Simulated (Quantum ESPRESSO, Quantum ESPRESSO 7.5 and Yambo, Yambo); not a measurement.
## Quasiparticle gap of WO3 (Pm-3m) in Yambo

Aim: the G0W0 gap of WO3 (Pm-3m) on PBEsol, step by step.

Calculated with Quantum ESPRESSO 7.5 and Yambo 5.3.0; PBEsol and many-body steps on it, plane waves.

## Step 1: Set-up

Symmetry: Pm-3m, No. 221, cubic system. The conventional cell has a = 3.806 Å, b = 3.806 Å, c = 3.806 Å, α = 90.00°, β = 90.00°, γ = 90.00°. Nearest to W lie 6 O at 1.90 Å. O has 2 W at 1.90 Å nearest. Farther neighbours and most contacts between anions are not listed.

The cell and positions are those that the Materials Project relaxed with its own functionals (PBE, PBE+U or r2SCAN), kept fixed. Spin-orbit coupling is left out unless a step names it.

## Step 2: Ground state

This step: Quantum ESPRESSO 7.5; DFT, PBEsol, plane waves, norm-conserving pseudopotentials.

The ground-state density comes first.

Contents of pw.in:

```
&control
  calculation = 'scf'
  prefix = 'x'
  outdir = 'o'
  pseudo_dir = 'pseudo'
/
&system
  ibrav = 0
  nat = 4
  ntyp = 2
  ecutwfc = 72.0
  nbnd = 22
  force_symmorphic = .true.
/
&electrons
  conv_thr = 1e-10
  electron_maxstep = 80
  mixing_beta = 0.5
/
ATOMIC_SPECIES
  W 183.84 W.upf
  O 15.999 O.upf
CELL_PARAMETERS angstrom
  3.8062047500 0.0000000000 0.0000000000
  0.0000000000 3.8062047500 0.0000000000
  0.0000000000 0.0000000000 3.8062047500
ATOMIC_POSITIONS crystal
  W 0.0000000000 0.0000000000 0.0000000000
  O 0.0000000000 0.0000000000 0.5000000000
  O 0.0000000000 0.5000000000 0.0000000000
  O 0.5000000000 0.0000000000 0.0000000000
K_POINTS automatic
  6 6 6 0 0 0
```

The run is started by

```bash
> OMP_NUM_THREADS=1 mpirun -n 4 pw.x -nk 4 -in pw.in > pw.out
```

Log:

```text
Program PWSCF v.7.5 starts

     This program is part of the open-source Quantum ESPRESSO suite
     for quantum simulation of materials; please cite
         "P. Giannozzi et al., J. Phys.:Condens. Matter 21 395502 (2009);
         "P. Giannozzi et al., J. Phys.:Condens. Matter 29 465901 (2017);
         "P. Giannozzi et al., J. Chem. Phys. 152 154105 (2020);
     in publications or presentations arising from this work. More details at
     Message from routine setup:
     using ibrav=0 with symmetry is DISCOURAGED, use correct ibrav instead

     G-vector sticks info

     bravais-lattice index     =            0
     lattice parameter (alat)  =       7.1927  a.u.
     unit-cell volume          =     372.1115 (a.u.)^3
     number of atoms/cell      =            4
     number of atomic types    =            2
     number of electrons       =        32.00
     number of Kohn-Sham states=           22
     kinetic-energy cutoff     =      72.0000  Ry
     charge density cutoff     =     288.0000  Ry
     scf convergence threshold =      1.0E-10
     mixing beta               =       0.5000
     number of iterations used =            8  plain     mixing
     Exchange-correlation= PBESOL
                           (   1   4  10   8   0   0   0)

     celldm(1)=   7.192685  celldm(2)=   0.000000  celldm(3)=   0.000000
     celldm(4)=   0.000000  celldm(5)=   0.000000  celldm(6)=   0.000000

     crystal axes: (cart. coord. in units of alat)
               a(1) = (   1.000000   0.000000   0.000000 )
               a(2) = (   0.000000   1.000000   0.000000 )
               a(3) = (   0.000000   0.000000   1.000000 )

     reciprocal axes: (cart. coord. in units 2 pi/alat)
               b(1) = (  1.000000  0.000000  0.000000 )
               b(2) = (  0.000000  1.000000  0.000000 )
               b(3) = (  0.000000  0.000000  1.000000 )
     Pseudo is Norm-conserving + core correction, Zval = 14.0
     Generated using ONCVPSP code by D. R. Hamann
     Using radial grid of 1396 points,  8 beta functions with:
     Pseudo is Norm-conserving + core correction, Zval =  6.0
     Generated using ONCVPSP code by D. R. Hamann
     Using radial grid of  936 points,  5 beta functions with:
     W                14.00   183.84000     W ( 1.00)
     O                 6.00    15.99900     O ( 1.00)

     48 Sym. Ops., with inversion, found

   Cartesian axes

     site n.     atom                  positions (alat units)
         1        W      tau(   1) = (   0.0000000   0.0000000   0.0000000  )
         2        O      tau(   2) = (   0.0000000   0.0000000   0.5000000  )
         3        O      tau(   3) = (   0.0000000   0.5000000   0.0000000  )
         4        O      tau(   4) = (   0.5000000   0.0000000   0.0000000  )

     number of k points=    20
                       cart. coord. in units 2pi/alat
        k(    1) = (   0.0000000   0.0000000   0.0000000), wk =   0.0092593
        k(    2) = (   0.0000000   0.0000000   0.1666667), wk =   0.0555556
        k(    3) = (   0.0000000   0.0000000   0.3333333), wk =   0.0555556
        k(    4) = (   0.0000000   0.0000000  -0.5000000), wk =   0.0277778
        k(    5) = (   0.0000000   0.1666667   0.1666667), wk =   0.1111111
        k(    6) = (   0.0000000   0.1666667   0.3333333), wk =   0.2222222
        k(    7) = (   0.0000000   0.1666667  -0.5000000), wk =   0.1111111
        k(    8) = (   0.0000000   0.3333333   0.3333333), wk =   0.1111111
        k(    9) = (   0.0000000   0.3333333  -0.5000000), wk =   0.1111111
        k(   10) = (   0.0000000  -0.5000000  -0.5000000), wk =   0.0277778
     [... 8 further rows ...]
        k(   19) = (   0.3333333  -0.5000000  -0.5000000), wk =   0.0555556
        k(   20) = (  -0.5000000  -0.5000000  -0.5000000), wk =   0.0092593

     Dense  grid:    30839 G-vectors     FFT dimensions: (  40,  40,  40)

     Initial potential from superposition of free atoms

     starting charge      31.9995, renormalised to      32.0000
     Starting wfcs are   22 randomized atomic wfcs

     per-process dynamical memory:    28.8 Mb

     Self-consistent Calculation

     iteration #  1     ecut=    72.00 Ry     beta= 0.50

     total energy              =    -250.02275180 Ry
     estimated scf accuracy    <       1.76009403 Ry

     iteration #  2     ecut=    72.00 Ry     beta= 0.50

     total energy              =    -250.32144587 Ry
     estimated scf accuracy    <       1.97511353 Ry

     iteration #  3     ecut=    72.00 Ry     beta= 0.50

     total energy              =    -250.71828608 Ry
     estimated scf accuracy    <       0.05598013 Ry

     iteration #  4     ecut=    72.00 Ry     beta= 0.50

     total energy              =    -250.71935153 Ry
     estimated scf accuracy    <       0.01370278 Ry

     iteration #  5     ecut=    72.00 Ry     beta= 0.50

     total energy              =    -250.72283042 Ry
     estimated scf accuracy    <       0.00271810 Ry

     iteration #  6     ecut=    72.00 Ry     beta= 0.50

     total energy              =    -250.72289765 Ry
     estimated scf accuracy    <       0.00029599 Ry

     iteration #  7     ecut=    72.00 Ry     beta= 0.50

     total energy              =    -250.72300602 Ry
     estimated scf accuracy    <       0.00019338 Ry

     iteration #  8     ecut=    72.00 Ry     beta= 0.50

     total energy              =    -250.72302427 Ry
     estimated scf accuracy    <       0.00000840 Ry

     iteration #  9     ecut=    72.00 Ry     beta= 0.50

     total energy              =    -250.72302680 Ry
     estimated scf accuracy    <       0.00000088 Ry

     iteration # 10     ecut=    72.00 Ry     beta= 0.50

     total energy              =    -250.72302692 Ry
     estimated scf accuracy    <       0.00000003 Ry

     iteration # 11     ecut=    72.00 Ry     beta= 0.50

     total energy              =    -250.72302693 Ry
     estimated scf accuracy    <          4.9E-09 Ry

     iteration # 12     ecut=    72.00 Ry     beta= 0.50

     total energy              =    -250.72302693 Ry
     estimated scf accuracy    <          1.7E-10 Ry

     iteration # 13     ecut=    72.00 Ry     beta= 0.50

     End of self-consistent calculation

          k = 0.0000 0.0000 0.0000 (  3887 PWs)   bands (ev):

   -68.8568 -33.0498 -33.0498 -33.0498 -12.3875 -11.5731 -11.5731   2.8090
     2.8090   2.8090   4.7542   4.7542   4.7542   4.8787   4.8787   4.8787
     6.5158   6.5158   6.5158  11.5515  11.5515  12.7084

          k = 0.0000 0.0000 0.1667 (  3831 PWs)   bands (ev):

   -68.8566 -33.0687 -33.0489 -33.0489 -12.2664 -11.5675 -11.3648   1.8901
     2.7600   2.7600   4.0060   4.0060   4.1861   4.6785   4.8421   4.8421
     6.5296   7.6850   7.6850  11.5548  12.7028  13.3061

          k = 0.0000 0.0000 0.3333 (  3824 PWs)   bands (ev):

   -68.8563 -33.1062 -33.0471 -33.0471 -12.1295 -11.5565 -10.7422  -0.1236
     2.5385   2.5385   3.3608   3.3608   3.6426   4.5305   4.8510   4.8510
     6.5575   9.2938   9.2938  11.5614  13.8300  14.9115

          k = 0.0000 0.0000-0.5000 (  3868 PWs)   bands (ev):

     [... further k-points ...]

     highest occupied, lowest unoccupied level (ev):     5.9304    6.5158

!    total energy              =    -250.72302693 Ry
     estimated scf accuracy    <          3.3E-11 Ry

     The total energy is the sum of the following terms:
     one-electron contribution =    -122.64058618 Ry
     hartree contribution      =      73.45042987 Ry
     xc contribution           =     -57.39851317 Ry
     ewald contribution        =    -144.13435746 Ry

     convergence has been achieved in  13 iterations

     XML data file, charge density, pseudopotentials, collected wavefunctions

=------------------------------------------------------------------------------=
   JOB DONE.
=------------------------------------------------------------------------------=
```

Elapsed: 8.6 s, on 4 MPI ranks of Arm Neoverse V1, shared host; peak memory 0.27 GiB.

Numbers from this step:

| Item | Value |
| --- | --- |
| total energy | -3411.2606 eV |
| gap | 0.5854 eV |
| k of the valence top | -0.5, -0.5, -0.5 |
| k of the conduction bottom | 0, 0, 0 |
| least direct gap | 1.637 eV |

The gap is indirect, with the least direct gap 1.05 eV higher.

## Step 3: Bands along the symmetry lines

Levels along a band path, at the cheap level, show where the edges lie and whether the meshes to come will hold them.

Contents of pw.in:

```
&control
  calculation = 'bands'
  prefix = 'x'
  outdir = 'o'
  pseudo_dir = 'pseudo'
/
&system
  ibrav = 0
  nat = 4
  ntyp = 2
  ecutwfc = 72.0
  nbnd = 22
  force_symmorphic = .true.
/
&electrons
  conv_thr = 1e-9
  electron_maxstep = 80
  diago_full_acc = .true.
  diago_thr_init = 5e-6
/
ATOMIC_SPECIES
  W 183.84 W.upf
  O 15.999 O.upf
CELL_PARAMETERS angstrom
  3.8062047500 0.0000000000 0.0000000000
  0.0000000000 3.8062047500 0.0000000000
  0.0000000000 0.0000000000 3.8062047500
ATOMIC_POSITIONS crystal
  W 0.0000000000 0.0000000000 0.0000000000
  O 0.0000000000 0.0000000000 0.5000000000
  O 0.0000000000 0.5000000000 0.0000000000
  O 0.5000000000 0.0000000000 0.0000000000
K_POINTS crystal
  50
  0.00000000 0.00000000 0.00000000 1
  0.00000000 0.06250000 0.00000000 1
  0.00000000 0.12500000 0.00000000 1
  0.00000000 0.18750000 0.00000000 1
  0.00000000 0.25000000 0.00000000 1
  0.00000000 0.31250000 0.00000000 1
  0.00000000 0.37500000 0.00000000 1
  0.00000000 0.43750000 0.00000000 1
  0.00000000 0.50000000 0.00000000 1
  0.06250000 0.50000000 0.00000000 1
  0.12500000 0.50000000 0.00000000 1
  0.18750000 0.50000000 0.00000000 1
  0.25000000 0.50000000 0.00000000 1
  0.31250000 0.50000000 0.00000000 1
  0.37500000 0.50000000 0.00000000 1
  0.43750000 0.50000000 0.00000000 1
  0.50000000 0.50000000 0.00000000 1
  0.43750000 0.43750000 0.00000000 1
  0.37500000 0.37500000 0.00000000 1
  0.31250000 0.31250000 0.00000000 1
  0.25000000 0.25000000 0.00000000 1
  0.18750000 0.18750000 0.00000000 1
  0.12500000 0.12500000 0.00000000 1
  0.06250000 0.06250000 0.00000000 1
  0.00000000 0.00000000 0.00000000 1
  0.06250000 0.06250000 0.06250000 1
  0.12500000 0.12500000 0.12500000 1
  0.18750000 0.18750000 0.18750000 1
  0.25000000 0.25000000 0.25000000 1
  0.31250000 0.31250000 0.31250000 1
  0.37500000 0.37500000 0.37500000 1
  0.43750000 0.43750000 0.43750000 1
  0.50000000 0.50000000 0.50000000 1
  0.43750000 0.50000000 0.43750000 1
  0.37500000 0.50000000 0.37500000 1
  0.31250000 0.50000000 0.31250000 1
  0.25000000 0.50000000 0.25000000 1
  0.18750000 0.50000000 0.18750000 1
  0.12500000 0.50000000 0.12500000 1
  0.06250000 0.50000000 0.06250000 1
  0.00000000 0.50000000 0.00000000 1
  0.50000000 0.50000000 0.50000000 1
  0.50000000 0.50000000 0.43750000 1
  0.50000000 0.50000000 0.37500000 1
  0.50000000 0.50000000 0.31250000 1
  0.50000000 0.50000000 0.25000000 1
  0.50000000 0.50000000 0.18750000 1
  0.50000000 0.50000000 0.12500000 1
  0.50000000 0.50000000 0.06250000 1
  0.50000000 0.50000000 0.00000000 1
```

Log:

```text
[banner, memory and clock lines left out]
Program PWSCF v.7.5 starts

     Atomic positions and unit cell read from directory:
     o/x.save/

     Message from routine setup:
     using ibrav=0 with symmetry is DISCOURAGED, use correct ibrav instead

     G-vector sticks info

     bravais-lattice index     =            0
     lattice parameter (alat)  =       7.1927  a.u.
     unit-cell volume          =     372.1115 (a.u.)^3
     number of atoms/cell      =            4
     number of atomic types    =            2
     number of electrons       =        32.00
     number of Kohn-Sham states=           22
     kinetic-energy cutoff     =      72.0000  Ry
     charge density cutoff     =     288.0000  Ry
     Exchange-correlation= PBESOL
                           (   1   4  10   8   0   0   0)

     celldm(1)=   7.192685  celldm(2)=   0.000000  celldm(3)=   0.000000
     celldm(4)=   0.000000  celldm(5)=   0.000000  celldm(6)=   0.000000

     crystal axes: (cart. coord. in units of alat)
               a(1) = (   1.000000   0.000000   0.000000 )
               a(2) = (   0.000000   1.000000   0.000000 )
               a(3) = (   0.000000   0.000000   1.000000 )

     reciprocal axes: (cart. coord. in units 2 pi/alat)
               b(1) = (  1.000000  0.000000  0.000000 )
               b(2) = (  0.000000  1.000000  0.000000 )
               b(3) = (  0.000000  0.000000  1.000000 )
     Pseudo is Norm-conserving + core correction, Zval = 14.0
     Generated using ONCVPSP code by D. R. Hamann
     Using radial grid of 1396 points,  8 beta functions with:
     Pseudo is Norm-conserving + core correction, Zval =  6.0
     Generated using ONCVPSP code by D. R. Hamann
     Using radial grid of  936 points,  5 beta functions with:
     W                14.00   183.84000     W ( 1.00)
     O                 6.00    15.99900     O ( 1.00)

     48 Sym. Ops., with inversion, found

   Cartesian axes

     site n.     atom                  positions (alat units)
         1        W      tau(   1) = (   0.0000000   0.0000000   0.0000000  )
         2        O      tau(   2) = (   0.0000000   0.0000000   0.5000000  )
         3        O      tau(   3) = (   0.0000000   0.5000000   0.0000000  )
         4        O      tau(   4) = (   0.5000000   0.0000000   0.0000000  )

     number of k points=    50
                       cart. coord. in units 2pi/alat
        k(    1) = (   0.0000000   0.0000000   0.0000000), wk =   0.0400000
        k(    2) = (   0.0000000   0.0625000   0.0000000), wk =   0.0400000
        k(    3) = (   0.0000000   0.1250000   0.0000000), wk =   0.0400000
[...]
[... 38 further rows ...]
        k(   49) = (   0.5000000   0.5000000   0.0625000), wk =   0.0400000
        k(   50) = (   0.5000000   0.5000000   0.0000000), wk =   0.0400000

     Dense  grid:    30839 G-vectors     FFT dimensions: (  40,  40,  40)

     The potential is recalculated from file :
     o/x.save/charge-density

     Starting wfcs are   22 randomized atomic wfcs

     Band Structure Calculation

     End of band structure calculation

          k = 0.0000 0.0000 0.0000 (  3887 PWs)   bands (ev):

   -68.8568 -33.0498 -33.0498 -33.0498 -12.3874 -11.5730 -11.5730   2.8090
     2.8090   2.8090   4.7542   4.7542   4.7542   4.8787   4.8787   4.8787
     6.5158   6.5158   6.5158  11.5515  11.5515  12.7084

          k = 0.0000 0.0625 0.0000 (  3847 PWs)   bands (ev):

   -68.8568 -33.0527 -33.0497 -33.0497 -12.3661 -11.5722 -11.5459   2.6846
[...]
6.5179   6.7494   6.7494  11.5520  11.7777  12.7808

          k = 0.0000 0.1250 0.0000 (  3835 PWs)   bands (ev):

[...]
6.5239   7.2734   7.2734  11.5534  12.3195  13.0177

[...]
k = 0.5000 0.5000 0.0625 (  3848 PWs)   bands (ev):

[...]
10.0817  10.0817  11.4187  13.2777  16.6025  18.4645

          k = 0.5000 0.5000 0.0000 (  3836 PWs)   bands (ev):

   -68.8557 -33.1210 -33.1210 -33.0428 -11.7979 -10.2887 -10.2887  -1.2452
    -0.9355   0.4246   2.4155   2.4155   3.6802   4.0160   4.0160   5.9189
    10.0501  10.0501  11.4179  13.0154  16.6857  18.4640

     XML data file, pseudopotentials, collected wavefunctions
```

Wall time 5.3 s (4 MPI ranks); peak memory 0.23 GiB; 21 s of CPU time.

Numbers from this step:

```
gap                        : 0.5853 eV
k of the valence top       : 0.5, 0.5, 0.5
k of the conduction bottom : 0, 0, 0
least direct gap           : 1.637 eV
```

The gap is 0.585 eV, as in the run before at this level.

The electronic bands at the labelled points (eV, zero at the top of the highest filled band):

| point | band 13 | band 14 | band 15 | band 16 | band 17 | band 18 | band 19 | band 20 |
| --- | --- | --- | --- | --- | --- | --- | --- | --- |
| Γ | -1.18 | -1.05 | -1.05 | -1.05 | 0.59 | 0.59 | 0.59 | 5.62 |
| halfway | -2.07 | -1.33 | -1.08 | -1.08 | 0.61 | 2.60 | 2.60 | 5.63 |
| X | -2.46 | -1.47 | -1.07 | -1.07 | 0.64 | 4.10 | 4.10 | 5.63 |
| halfway | -2.05 | -1.99 | -1.67 | -0.58 | 2.63 | 4.11 | 4.63 | 6.78 |
| M | -2.25 | -1.91 | -1.91 | -0.01 | 4.12 | 4.12 | 5.49 | 7.08 |
| halfway | -1.94 | -1.75 | -1.69 | -0.75 | 2.53 | 2.70 | 3.47 | 6.59 |
| Γ | -1.18 | -1.05 | -1.05 | -1.05 | 0.59 | 0.59 | 0.59 | 5.62 |
| halfway | -3.98 | -0.91 | -0.91 | -0.62 | 3.30 | 3.58 | 3.58 | 9.21 |
| R | -5.41 | 0.00 | 0.00 | 0.00 | 5.51 | 5.51 | 5.51 | 9.14 |
| halfway | -3.97 | -0.81 | -0.79 | -0.47 | 3.50 | 4.57 | 4.72 | 9.28 |
| X | -2.46 | -1.47 | -1.07 | -1.07 | 0.64 | 4.10 | 4.10 | 5.63 |
| jump to R | -5.41 | 0.00 | 0.00 | 0.00 | 5.51 | 5.51 | 5.51 | 9.14 |
| halfway | -4.74 | -0.62 | -0.62 | -0.01 | 4.65 | 4.65 | 5.50 | 9.84 |
| M | -2.25 | -1.91 | -1.91 | -0.01 | 4.12 | 4.12 | 5.49 | 7.08 |

(Continued in part 2 of 3.)

[Paths, hosts, dates, memory and timing lines, banners, echoed tables and standing remarks are left out of the program output.]

[Logs are printed without paths, hosts, clocks, repeated set-up lines and the standing remarks that a program may print on its own settings, such as how far it seeks lower states.]

[Runs of the session that timed out or met a known fault of the program may be left out.]

[Hosts, paths, dates, database ids (printed as entryN), source tags and the programs' standing remarks are cut or masked in the printed files.]
